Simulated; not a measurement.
**Al2O3 (R-3c): Al_i (8-fold void), q = +1**

Aim: the structure, spin and electronic states of Al_i (8-fold void) in Al2O3 (R-3c) with charge +1. The model is a cell of 80 host atoms with 1 Al put in.

Calculated with an electronic-structure code; plane-wave PAW DFT, PBEsol; relaxation and single points of a defect supercell at fixed charge in a uniform background.

## 1. The starting structure

The cell holds 81 atoms: 33 Al and 48 O. Cell: a = 10.280 Å, b = 10.280 Å, c = 10.280 Å, α = 55.3°, β = 55.3°, γ = 55.3°. It derives from Al2O3 (space group R-3c). Nearest the centre at fractional (0.495, 0.496, 0.009): Al81 at 0.00 Å, Al63 at 1.93 Å, Al12 at 1.93 Å, O47 at 1.93 Å, O10 at 1.93 Å, O59 at 1.98 Å, O28 at 1.99 Å, O75 at 2.04 Å. The cell carries charge +1.

Coordinates:

```xyz
81
Lattice="4.7739 2.7562 8.6765 -4.7739 2.7562 8.6765 0.0000 -5.5124 8.6765" Properties=species:S:1:pos:R:3 pbc="T T T"
Al    0.0000    0.0000    8.4326
Al    0.0000    0.0000   11.0896
Al    0.0000    0.0000    1.9252
Al    0.0000    0.0000    4.5822
O     0.9268   -1.3781    5.4228
O     1.6569    0.1136    7.5920
O    -1.6569   -0.1136    5.4228
O     0.7301    1.4917    5.4228
O    -0.7301   -1.4917    7.5920
O    -0.9268    1.3781    7.5920
Al    0.0000   -2.7562   12.7708
Al    0.0000   -2.7562   15.4279
Al    0.0000   -2.7562    6.2634
Al    0.0000   -2.7562    8.9205
O     0.9268   -4.1343    9.7611
O     1.6569   -2.6426   11.9302
O    -1.6569   -2.8698    9.7611
O     0.7301   -1.2645    9.7611
O    -0.7301   -4.2479   11.9302
O    -0.9268   -1.3781   11.9302
Al   -2.3869    1.3781   12.7708
Al   -2.3869    1.3781   15.4279
Al   -2.3869    1.3781    6.2634
Al   -2.3869    1.3781    8.9205
O    -1.4601    0.0000    9.7611
O    -0.7301    1.4917   11.9302
O    -4.0438    1.2645    9.7611
O    -1.6569    2.8698    9.7611
O    -3.1170   -0.1136   11.9302
O    -3.3137    2.7562   11.9302
Al   -2.3869   -1.3781   17.1091
Al   -2.3869   -1.3781   19.7662
Al   -2.3869   -1.3781   10.6017
Al   -2.3869   -1.3781   13.2588
O    -1.4601   -2.7562   14.0994
O    -0.7301   -1.2645   16.2685
O    -4.0438   -1.4917   14.0994
O    -1.6569    0.1136   14.0994
O    -3.1170   -2.8698   16.2685
O    -3.3137    0.0000   16.2685
Al    2.3869    1.3781   12.7708
Al    2.3869    1.3781   15.4279
Al    2.3869    1.3781    6.2634
Al    2.3869    1.3781    8.9205
O     3.3137    0.0000    9.7611
O     4.0438    1.4917   11.9302
O     0.7301    1.2645    9.7611
O     3.1170    2.8698    9.7611
O     1.6569   -0.1136   11.9302
O     1.4601    2.7562   11.9302
Al    2.3869   -1.3781   17.1091
Al    2.3869   -1.3781   19.7662
Al    2.3869   -1.3781   10.6017
Al    2.3869   -1.3781   13.2588
O     3.3137   -2.7562   14.0994
O     4.0438   -1.2645   16.2685
O     0.7301   -1.4917   14.0994
O     3.1170    0.1136   14.0994
O     1.6569   -2.8698   16.2685
O     1.4601    0.0000   16.2685
Al    0.0000    2.7562   17.1091
Al    0.0000    2.7562   19.7662
Al    0.0000    2.7562   10.6017
Al    0.0000    2.7562   13.2588
O     0.9268    1.3781   14.0994
O     1.6569    2.8698   16.2685
O    -1.6569    2.6426   14.0994
O     0.7301    4.2479   14.0994
O    -0.7301    1.2645   16.2685
O    -0.9268    4.1343   16.2685
Al    0.0000    0.0000   21.4474
Al    0.0000    0.0000   24.1045
Al    0.0000    0.0000   14.9400
Al    0.0000    0.0000   17.5970
O     0.9268   -1.3781   18.4376
O     1.6569    0.1136   20.6068
O    -1.6569   -0.1136   18.4376
O     0.7301    1.4917   18.4376
O    -0.7301   -1.4917   20.6068
O    -0.9268    1.3781   20.6068
Al   -0.0052    2.6798    8.6765
```

The host's dielectric constants go in as inputs: (3.30, 3.30, 3.26) for the electrons alone, (9.72, 9.72, 11.81) with the ions, computed on the host (DFPT, PBEsol).

The cell's shortest repeat is 9.5 Å.

## 2. Geometry, PBEsol

Each atom starts 0.05 Å or so off its site in a random direction. Forces are taken at one point at (¼, ¼, ¼). The cell holds 1 electron fewer than the neutral one, with a uniform background that keeps it neutral on the whole.

Contents of qp1.relax/input.yaml:

```yaml
crystal:
  lattice:
    - [2.38693371, 1.37809682, 4.33826903]
    - [-2.38693371, 1.37809682, 4.33826903]
    - [0.0, -2.75619364, 4.33826903]
  atoms:
    - { symbol: Al, position: [0.64792089, 0.64792089, 0.64792089] }
    - { symbol: Al, position: [0.85207911, 0.85207911, 0.85207911] }
    - { symbol: Al, position: [0.14792089, 0.14792089, 0.14792089] }
    - { symbol: Al, position: [0.35207911, 0.35207911, 0.35207911] }
    - { symbol: O, position: [0.44414023, 0.05585977, 0.75] }
    - { symbol: O, position: [0.94414023, 0.25, 0.55585977] }
    - { symbol: O, position: [0.05585977, 0.75, 0.44414023] }
    - { symbol: O, position: [0.75, 0.44414023, 0.05585977] }
    - { symbol: O, position: [0.25, 0.55585977, 0.94414023] }
    - { symbol: O, position: [0.55585977, 0.94414023, 0.25] }
  supercell: [2, 2, 2]
  defects:
    - { interstitial: { symbol: Al, position: [0.494839, 0.495925, 0.009237] } }
total_charge: 1
basis:
  ecutwfc: 420
  xc_grid: 2
hamiltonian:
  xc: pbesol
kpoints:
  mp_grid: { grid: [1, 1, 1], shift: [0.25, 0.25, 0.25] }
scf:
  occupations: { method: fixed }
  max_iter: 60
output:
  forces: true
  charged_corrections: { epsilon: [3.3, 3.3, 3.26], static_epsilon: [9.72, 9.72, 11.81] }
relax:
  f_tol: 0.02
  max_steps: 80
  random_displacement: { amplitude: 0.05, seed: 5294 }
checkpoint:
  write: "../qp1.relax.run"
  compress: false
  write_wavefunctions: true
  write_every: 100000
```

Started as:

```bash
$ dft run input.yaml --threads 8 --pin off --max-ram 22609MiB --backend cpu --events-out ev --progress --plain --runs-dir out
```

Numbers of over 12 decimals in the logs are rounded to 6 here.

Output:

```text
[... repeated set-up lines and file paths are left out, and long positions are rounded to six places ...]
Engine: dft, aarch64-unknown-linux-gnu
Pseudopotentials: kind: paw
Pseudopotential: Al, paw, valence charge 3, recommended cutoff 420 eV (normal), Al.paw
Pseudopotential: O, paw, valence charge 6, recommended cutoff 420 eV (normal), O.paw
Functional definition: PBEsol
  exchange = pbesol_x
  correlation = pbesol_c
Crystal: 81 atoms, lattice volume = 684.980 Å³
Basis set: ecut = 420 eV, 13367 PW (Γ), exchange–correlation on 144×144×144 points (8 copies of the dense FFT grid, shifted against one another)
Bands: 274, of which v1, the nominal top of the filled ones, is band 193 counted from 1 (192 counted from 0)
Symmetry: 1 space group operations
k-points: 1
Non-local potential: Al, projectors of the file, l = 0: 2, l = 1: 2, l = 2: 1
Non-local potential: O, projectors of the file, l = 0: 2, l = 1: 2, l = 2: 1
PAW form: soft (Blöchl's): semilocal exchange-correlation on the pseudo side does not see the compensation charge
PAW frozen core: Al, regenerated for the run's functional, and the local potential with it (the file was generated under x = pbe(κ = 0.804, μ = 0.219515), c = pbe(β = 0.066725))
PAW frozen core: O, regenerated for the run's functional, and the local potential with it (the file was generated under x = pbe(κ = 0.804, μ = 0.219515), c = pbe(β = 0.066725))
PAW one-centre angular grid: Al, 110 points (default); XC on 64 Gauss nodes
PAW one-centre angular grid: O, 110 points (default); XC on 64 Gauss nodes
Initial density: superposition of atomic densities (neutral atoms scaled as one to the charged cell's electrons: chi_scale 0, normalization atom), corrected by the library's trained network
Initial wavefunctions: pseudopotential atomic-orbital guess
Functional: x = pbesol(κ = 0.804, μ = 0.123457), c = pbesol(β = 0.046)
SCF iter   1: F=—  HF=-44350.734960 eV  |F-HF|=—  |Δ(HF+E_count)|=         —  Δρ=1.17e-2  dr2=8.80e-1  ethr=1.77e-3  ⟨swp⟩=5.0  Hψ=882  notcnv=0  defer=79
preconditioner: auto → Resta (q_TF=auto, 2.480 Å⁻¹)  ε∞=3.6  [insulator: Δε(μ)=1.243 eV  Ē_g=17.333 eV  n_scr=174 (ndim 8)  ℏωp=27.9 eV  f_vac=0.000  ε∞_Penn≈3.6]
SCF iter   2: F=—  HF=-44350.529729 eV  |F-HF|=—  |Δ(HF+E_count)|=   2.05e-1  Δρ=4.26e-3  dr2=1.26e-1  ethr=2.28e-4  ⟨swp⟩=3.0  Hψ=384  notcnv=0  defer=79
SCF iter   3: F=—  HF=-44350.518253 eV  |F-HF|=—  |Δ(HF+E_count)|=   1.15e-2  Δρ=2.47e-3  dr2=4.48e-2  ethr=3.27e-5  ⟨swp⟩=3.0  Hψ=393  notcnv=0  defer=79
SCF iter   4: F=—  HF=-44350.512651 eV  |F-HF|=—  |Δ(HF+E_count)|=   5.60e-3  Δρ=9.21e-4  dr2=4.39e-3  ethr=1.16e-5  ⟨swp⟩=3.0  Hψ=202  notcnv=0  defer=79
SCF iter   5: F=—  HF=-44350.512578 eV  |F-HF|=—  |Δ(HF+E_count)|=   7.30e-5  Δρ=2.79e-4  dr2=4.44e-4  ethr=1.14e-6  ⟨swp⟩=2.0  Hψ=421  notcnv=0  defer=79
SCF iter   6: F=—  HF=-44350.512509 eV  |F-HF|=—  |Δ(HF+E_count)|=   6.92e-5  Δρ=7.60e-5  dr2=3.67e-5  ethr=1.15e-7  ⟨swp⟩=2.0  Hψ=391  notcnv=0  defer=79
SCF iter   7: F=-44350.512504 eV  HF=-44350.512505 eV  |F-HF|=3.41e-7  |Δ(HF+E_count)|=   3.69e-6  Δρ=2.88e-5  dr2=4.11e-6  ethr=2.59e-9  ⟨swp⟩=4.0  Hψ=809  notcnv=0
SCF 1 converged in 7 iterations: F = -44350.512504 eV  dr2 = 4.11e-6
  greatest PAW one-centre occupation: 0.874 electrons in one spin orbital (limit 2), on the O atom at site 9 (counted from 0), in its partial waves of l = 0
relax step   1: F+E_penalty+E_count = -44350.51250447 eV  Δ(F+E_penalty+E_count) = +0.000e0 eV  max|allowed force component| = 1.435e1 eV/Å  Δτ_max = 0.0000 Å  (7 SCF iters, dr2 threshold 1.00e-5 eV, accepted)
[... the SCF cycles and remarks between the steps are left out from here to the last step ...]
relax step   2: F+E_penalty+E_count = -44355.17073867 eV  Δ(F+E_penalty+E_count) = -4.658e0 eV  max|allowed force component| = 6.475e0 eV/Å  Δτ_max = 0.1687 Å  (7 SCF iters, dr2 threshold 1.00e-4 eV, accepted)
relax step   3: F+E_penalty+E_count = -44357.63837381 eV  Δ(F+E_penalty+E_count) = -2.468e0 eV  max|allowed force component| = 1.423e0 eV/Å  Δτ_max = 0.2000 Å  (6 SCF iters, dr2 threshold 1.00e-4 eV, accepted)
relax step   4: F+E_penalty+E_count = -44357.97417602 eV  Δ(F+E_penalty+E_count) = -3.358e-1 eV  max|allowed force component| = 3.880e-1 eV/Å  Δτ_max = 0.2000 Å  (6 SCF iters, dr2 threshold 1.00e-4 eV, accepted)
relax step   5: F+E_penalty+E_count = -44358.05325550 eV  Δ(F+E_penalty+E_count) = -7.908e-2 eV  max|allowed force component| = 6.986e-2 eV/Å  Δτ_max = 0.0465 Å  (5 SCF iters, dr2 threshold 9.41e-6 eV, accepted)
relax step   6: F+E_penalty+E_count = -44358.05663833 eV  Δ(F+E_penalty+E_count) = -3.383e-3 eV  max|allowed force component| = 2.708e-2 eV/Å  Δτ_max = 0.0072 Å  (6 SCF iters, accepted)
SCF iter   1: F=—  HF=-44358.056653 eV  |F-HF|=—  |Δ(HF+E_count)|=         —  Δρ=1.87e-4  dr2=2.56e-4  ethr=5.98e-7  ⟨swp⟩=4.0  Hψ=536  notcnv=0  defer=79
SCF iter   2: F=—  HF=-44358.056575 eV  |F-HF|=—  |Δ(HF+E_count)|=   7.81e-5  Δρ=9.82e-5  dr2=6.76e-5  ethr=6.64e-8  ⟨swp⟩=2.0  Hψ=283  notcnv=0  defer=75
SCF iter   3: F=—  HF=-44358.057044 eV  |F-HF|=—  |Δ(HF+E_count)|=   4.68e-4  Δρ=2.68e-5  dr2=3.42e-6  ethr=1.75e-8  ⟨swp⟩=2.0  Hψ=344  notcnv=0  defer=75
SCF iter   4: F=—  HF=-44358.057043 eV  |F-HF|=—  |Δ(HF+E_count)|=   8.42e-7  Δρ=8.54e-6  dr2=3.00e-7  ethr=8.87e-10  ⟨swp⟩=2.0  Hψ=392  notcnv=0  defer=75
SCF iter   5: F=-44358.057043 eV  HF=-44358.057043 eV  |F-HF|=4.42e-9  |Δ(HF+E_count)|=   4.66e-8  Δρ=1.53e-6  dr2=1.39e-8  ethr=2.59e-11  ⟨swp⟩=4.0  Hψ=770  notcnv=0
SCF 7 converged in 5 iterations: F = -44358.057043 eV  dr2 = 1.39e-8
relax step   7: F+E_penalty+E_count = -44358.05704286 eV  Δ(F+E_penalty+E_count) = -4.045e-4 eV  max|allowed force component| = 3.574e-3 eV/Å  Δτ_max = 0.0025 Å  (5 SCF iters, accepted)
NSCF: frozen V_eff on 1 k-points
the band table was solved once a step of the walk had ended and its energy, with any forces and stress, was formed, with the checks that follow a solve (1434 applications of the Hamiltonian). They found nothing against the state; [...]
SCF converged after 5 iterations
Free energy (F): -44358.057043 eV
Harris-Foulkes:  -44358.057043 eV  (|F-HF|=4.42e-9)
Internal energy: -44358.057043 eV  (E = F + TS)
E sigma→0 (E₀):  -44358.057043 eV
Fermi energy:    13.894345 eV
--- Per-component energies (eV) ---
  E_band       = 545.036965
  E_kinetic    = 9472.679402
  E_local      = -15785.119047  (includes V_loc(G=0)·N_el)
  E_nonlocal   = 2625.999907
  E_hartree    = 5838.533989
  E_xc         = -4891.831450
  E_vxc        = -5577.147799  (∫ρ·V_xc dr)
  E_paw        = -22349.233521  (= ΣΔE_a)
  E_vpaw       = -1868.560669  (= ΣTr[D̂ρ^β])
  E_aug_tail   = 0.120634  (compensation charges beyond the density's cutoff)
  E_ewald      = -19271.532365
  E_core_change = 2.325407  (= ΣΔE_core)
  E_smearing   = -0.000000  (= −TS)
  E_closure    = -0.000000  (closes the sum)
  E_deformation_potential = 18.944538  (in the stress; not in F)
  Σ components = -44358.057043   (vs F -44358.057043, Δ=0.00e0)
--- Forces (eV/Å), atoms counted from 1 ---
  atom   1  Al    -0.00159291     0.00143371    -0.00291746
  atom   2  Al     0.00018788    -0.00081162     0.00081687
  [... 7 atoms left out ...]
  atom  10  O     -0.00010575    -0.00164062     0.00117000
  [... 1 atom left out ...]
  atom  12  Al     0.00113916    -0.00031197     0.00350117
  [... 15 atoms left out ...]
  atom  28  O     -0.00013147    -0.00043398     0.00034186
  [... 7 atoms left out ...]
  atom  36  O     -0.00125105    -0.00081616     0.00042692
  [... 10 atoms left out ...]
  atom  47  O      0.00324404     0.00030481    -0.00054255
  [... 11 atoms left out ...]
  atom  59  O     -0.00008581     0.00125979    -0.00061633
  [... 3 atoms left out ...]
  atom  63  Al    -0.00045073     0.00041920    -0.00326958
  [... 11 atoms left out ...]
  atom  75  O     -0.00070152     0.00214032    -0.00036343
  [... 5 atoms left out ...]
  atom  81  Al    -0.00120524     0.00057137     0.00020536
  max |Σ_I F_I| component: 1.61e-5 eV/Å
--- Charged-cell corrections in eV (Makov–Payne, q = +1.000 e, ε = [9.720, 9.720, 11.810]) ---
  F (periodic)     = -44358.057043  (uncorrected; the corrections below are reported, never added to it)
  E_corr1          = +0.227441  (monopole, q²α_M/2ε̄L, of the cell on which ε is isotropic)
  F Makov-Payne    = -44357.829602  (F + E_corr1; no measured alignment; for a localised charge, not one spread in a band: unchecked)
  no potential alignment in this run, which stands beside a crystal: run the host's input off dft write-host-input, and read the two finished runs by dft place-levels (neither reads a slab, a wire or a sheet, whose cell leaves a vacuum)
--- Band table (eV) ---
  k-point 0: bands = ["-11.5683", "-10.9796", "-10.6169", "-10.4469", [... 266 left out ...] "20.7523", "20.7524", "20.7985", "20.8540"]
--- Relaxed structure (7 steps of the walk, 7 accepted, 0 SCFs on fresh bases) ---
  F+E_penalty+E_count = -44358.05704286 eV   max|allowed force component| = 3.574e-3 eV/Å
  atoms:
    - { symbol: Al, position: [0.318246, 0.317324, 0.332495] }
    - { symbol: Al, position: [0.424538, 0.426594, 0.428225] }
    [... 7 atoms left out ...]
    - { symbol: O, position: [0.295034, 0.463993, 0.115954] }
    [... 1 atom left out ...]
    - { symbol: Al, position: [0.410521, 0.410270, 0.910638] }
    [... 15 atoms left out ...]
    - { symbol: O, position: [0.383934, 0.704492, 0.035614] }
    [... 7 atoms left out ...]
    - { symbol: O, position: [0.464296, 0.615579, 0.795122] }
    [... 10 atoms left out ...]
    - { symbol: O, position: [0.535497, 0.383661, 0.204892] }
    [... 11 atoms left out ...]
    - { symbol: O, position: [0.615878, 0.294727, 0.964402] }
    [... 3 atoms left out ...]
    - { symbol: Al, position: [0.589270, 0.588975, 0.089369] }
    [... 11 atoms left out ...]
    - { symbol: O, position: [0.704775, 0.535220, 0.884054] }
    [... 5 atoms left out ...]
    - { symbol: Al, position: [0.499906, 0.499602, 1.1349852812536643e-5] }
```

The job ended after 39 s (8 threads of Arm Neoverse V2, shared host; peak memory 1.4 GiB).

Relaxation path:

```csv
step,energy less that of the first step (eV),largest force component (eV/Å)
1,0.0000,14.3537
2,-4.6582,6.4747
3,-7.1259,1.4226
4,-7.4617,0.3880
5,-7.5408,0.0699
6,-7.5441,0.0271
7,-7.5445,0.0036
```

The atoms that moved most (Å, from the sites as typed, ahead of the random displacement, the mean shift of all atoms taken out):

```csv
atom,dx,dy,dz,length
Al12,0.000,-0.001,-0.401,0.401
Al63,0.000,-0.001,0.401,0.401
Al11,0.000,-0.001,-0.210,0.210
Al64,0.000,-0.001,0.210,0.210
O36,0.006,-0.142,0.004,0.142
O75,-0.119,-0.077,-0.004,0.142
O28,0.125,-0.066,-0.004,0.141
O10,0.119,0.075,0.004,0.141
```

The largest force component ends at 0.0036 eV/Å, within the tolerance of 0.02 eV/Å. The energy fell by 7.54 eV, counted from the randomly displaced start.

Neighbours of Al81 at the end:

```csv
atom,distance (Å)
O47,1.875
O59,1.875
O75,1.875
O10,1.875
O28,1.875
O36,1.875
Al12,2.326
Al63,2.326
```

(Continued in part 2 of 2.)

[Logs are printed without paths, hosts, clocks, repeated set-up lines and the standing remarks that a program may print on its own settings, such as how far it seeks lower states.]

[Hosts, paths, dates, database ids (printed as entryN), source tags and the programs' standing remarks are cut or masked in the printed files.]

[A defect's name tells the site on which it was built; relaxed atoms can leave that site.]

[For some hosts the program warned that the k-mesh of the response run may be too coarse for force constants and the static dielectric constant; such warnings are not shown here.]
